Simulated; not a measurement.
# Angle-resolved view of the (110) face of fcc Al (8-atom slab), part 3 of 3

Aim: the bands that angle-resolved photoemission would see on the (110) face of fcc Al (8-atom slab), and the vacuum level.

Measurements to set the runs against:
- Work function, clean Al(110): 4.28 eV (quoted literature experimental value). Quoted in “Microstructure, Corrosion and Mechanical Properties of TiC Particles/Al-5Mg Composite Fillers for Tungsten Arc Welding of 5083 Aluminum Alloy”, 2019, pmc:6766326.

DFT, PBEsol, plane-wave PAW, default files, scalar-relativistic.

So far, work function, upper face (eV): step 3 (relaxation) 4.18; step 4 (bands by layer) 4.18.

**5. Core holes**

System of this step: Al. The cell holds 32 atoms: 32 Al. Cell: a = 8.099 Å, b = 5.727 Å, c = 26.022 Å, α = 90.0°, β = 90.0°, γ = 90.0°. It derives from Al. How the cell was made: stoichiometric; both faces alike. Regions: L1, 4 atoms (4 Al); L2, 4 atoms (4 Al); L3, 4 atoms (4 Al); mid, 8 atoms (8 Al); rest, 12 atoms (12 Al). Vacuum lies along c.

XPS shifts tell sites apart. Each chosen atom gets a core hole in a self-consistent pass of its own, in a cell repeated 2×2×1 to part the hole from its images.

Contents of input.yaml:

```yaml
crystal:
  lattice:
    - [8.09922, 0.0, 0.0]
    - [0.0, 5.7270133844, 0.0]
    - [0.0, 0.0, 26.0222734226]
  atoms:
    - { symbol: Al_h, position: [0.5, 0.0, 0.690595128] }
    - { symbol: Al, position: [0.5, 0.5, 0.690595128] }
    - { symbol: Al, position: [1.0, 0.0, 0.690595128] }
    - { symbol: Al, position: [1.0, 0.5, 0.690595128] }
    - { symbol: Al_h, position: [0.25, 0.25, 0.63985087] }
    - { symbol: Al, position: [0.25, 0.75, 0.63985087] }
    - { symbol: Al, position: [0.75, 0.25, 0.63985087] }
    - { symbol: Al, position: [0.75, 0.75, 0.63985087] }
    - { symbol: Al_h, position: [0.5, 0.0, 0.5832447512] }
    - { symbol: Al, position: [0.5, 0.5, 0.5832447512] }
    - { symbol: Al, position: [1.0, 0.0, 0.5832447512] }
    - { symbol: Al, position: [1.0, 0.5, 0.5832447512] }
    - { symbol: Al_h, position: [0.25, 0.25, 0.527510151] }
    - { symbol: Al, position: [0.25, 0.75, 0.527510151] }
    - { symbol: Al, position: [0.75, 0.25, 0.527510151] }
    - { symbol: Al, position: [0.75, 0.75, 0.527510151] }
    - { symbol: Al, position: [0.5, 0.0, 0.472489849] }
    - { symbol: Al, position: [0.5, 0.5, 0.472489849] }
    - { symbol: Al, position: [1.0, 0.0, 0.472489849] }
    - { symbol: Al, position: [1.0, 0.5, 0.472489849] }
    - { symbol: Al, position: [0.25, 0.25, 0.4167552488] }
    - { symbol: Al, position: [0.25, 0.75, 0.4167552488] }
    - { symbol: Al, position: [0.75, 0.25, 0.4167552488] }
    - { symbol: Al, position: [0.75, 0.75, 0.4167552488] }
    - { symbol: Al, position: [0.5, 0.0, 0.36014913] }
    - { symbol: Al, position: [0.5, 0.5, 0.36014913] }
    - { symbol: Al, position: [1.0, 0.0, 0.36014913] }
    - { symbol: Al, position: [1.0, 0.5, 0.36014913] }
    - { symbol: Al, position: [0.25, 0.25, 0.309404872] }
    - { symbol: Al, position: [0.25, 0.75, 0.309404872] }
    - { symbol: Al, position: [0.75, 0.25, 0.309404872] }
    - { symbol: Al, position: [0.75, 0.75, 0.309404872] }
kpoints:
  mp_grid: { grid: [6, 8, 1] }
scf:
  occupations: { method: fermi_dirac, width: 0.05 }
  n_extra_bands: 8
hamiltonian:
  xc: pbesol
  pseudopotentials: { kind: paw }
output:
  forces: true
  write_potential: true
  volumetric_format: []
  core_levels:
    shells: { Al_h: "2p" }
    counted_from: fermi_level
    add_spin: always
```

The run is started by

```console
> dft run input.yaml --threads 8 --pin off --max-ram 23552MiB --backend cpu --events-out ev --progress --plain --runs-dir out
```

It took 5.5 min on 8 threads of Arm Neoverse V1, shared host; peak memory 4.6 GiB; 43 min of CPU time.

Numbers from this step:

| Quantity | Value |
| --- | --- |
| free energy | -16778.8778 eV |
| energy at zero smearing | -16778.8131 eV |
| smearing term TS | 0.1294 eV |
| Fermi energy | 1.131 eV |
| symmetry operations | 1 |
| work function, upper face | 4.192 eV |
| work function, lower face | 4.192 eV |

Levels are total-energy differences with one electron taken from the core. The electron goes to the Fermi level, so the difference is a binding energy from E_F. The hole's nearest image is 5.7 Å away.

```
atom   region  shell  level (eV)  shift (eV)   j lines (eV)  doubts
 Al1  layer 1     2p       72.65       -0.07  72.92 / 72.51       -
 Al5  layer 2     2p       72.75       +0.03  73.02 / 72.61       -
 Al9  layer 3     2p       72.69       -0.02  72.97 / 72.55       -
Al13   middle     2p       72.71       +0.00  72.99 / 72.58       -
```

Levels of p, d and f shells are means over their two j lines, weighted by degeneracy; the splitting comes from the atom's own solve. Shifts count from the last listed atom of each element.

The Al 2p lines of the listed atoms alone (other atoms of the cell aren't counted), as Gaussians 0.8 eV wide, no depth weighting. Table of intensity by Al 2p level; read off at these points:

```
Al 2p level (eV)  intensity (%)
           71.10        0.00838
           71.20         0.0280
           71.30         0.0861
           71.40          0.244
           71.50          0.632
           71.60           1.50
           71.70           3.29
           71.80           6.62
           71.90           12.2
           72.00           20.9
           72.10           32.8
           72.20           47.5
           72.30           63.6
           72.40           79.0
           72.50           91.3
           72.60           98.5
           72.67          100.0
           72.70           99.7
           72.80           95.0
           72.90           85.5
           73.00           72.9
           73.10           58.8
           73.20           44.9
           73.30           32.3
           73.40           21.8
           73.50           13.8
           73.60           8.10
           73.70           4.41
           73.80           2.23
           73.90           1.04
           74.00          0.446
           74.10          0.176
           74.20         0.0641
           74.30         0.0214
           74.40        0.00660
```

**6. What came out**

```json
{
  "work function": "4.18 eV",
  "Al core shifts among the listed atoms, from the last listed one": "-0.07 to +0.03 eV"
}
```

The Fermi level of the (110) face of fcc Al (8-atom slab) lies 4.18 eV below the vacuum. No level with weight over 0.3 between −3.0 and 2.5 eV at the labelled points has over 36 % of its weight in the top region and under 6 % in the middle, the test used here for a surface state; levels near these limits can still be surface states of a thicker slab. Core shifts: Al -0.07 to +0.03 eV. At 21.2 eV the valence spectrum has its highest listed peaks within 10.8 eV at 0.2 eV (Al 3s), 0.7 eV (Al 3s), 2.1 eV (Al 3s), 3.0 eV (Al 3s) and 4.3 eV (Al 3s). At 1486.7 eV the valence spectrum has its highest listed peaks within 12.2 eV at 0.7 eV (Al 3s), 2.1 eV (Al 3s), 3.0 eV (Al 3s), 4.3 eV (Al 3s) and 6.5 eV (Al 3s). The shell named is the one with most of the intensity, cross sections included, not always the one with most states there. In the main run, from 1486.7 eV towards hard X-rays the Al 3s share grows by 10 points, as its cross section falls more slowly with photon energy than those of the shells it gains on. Against experiment, the work function is 4.18 eV here and 4.28 eV measured (quoted in “Microstructure, Corrosion and Mechanical Properties of TiC Particles/Al-5Mg Composite Fillers for Tungsten Arc Welding of 5083 Aluminum Alloy”, 2019, pmc:6766326), 0.10 eV lower in the calculation. Small or evenly spaced maxima in the DOS and spectra can be ripples of the k-mesh or the slab's few quantum-well levels. The slab's own atoms span 9.9 Å, so bulk bands appear as a few quantum-well levels, and states of the two faces can mix.

[Logs are printed without paths, hosts, clocks, repeated set-up lines and the standing remarks that a program may print on its own settings, such as how far it seeks lower states.]

[Hosts, paths, dates, database ids (printed as entryN), source tags and the programs' standing remarks are cut or masked in the printed files.]

[Maps of the electrostatic potential energy from the program leave out the sawtooth potential of an applied field or a dipole correction, so their vacuum need not be flat; work functions include it.]
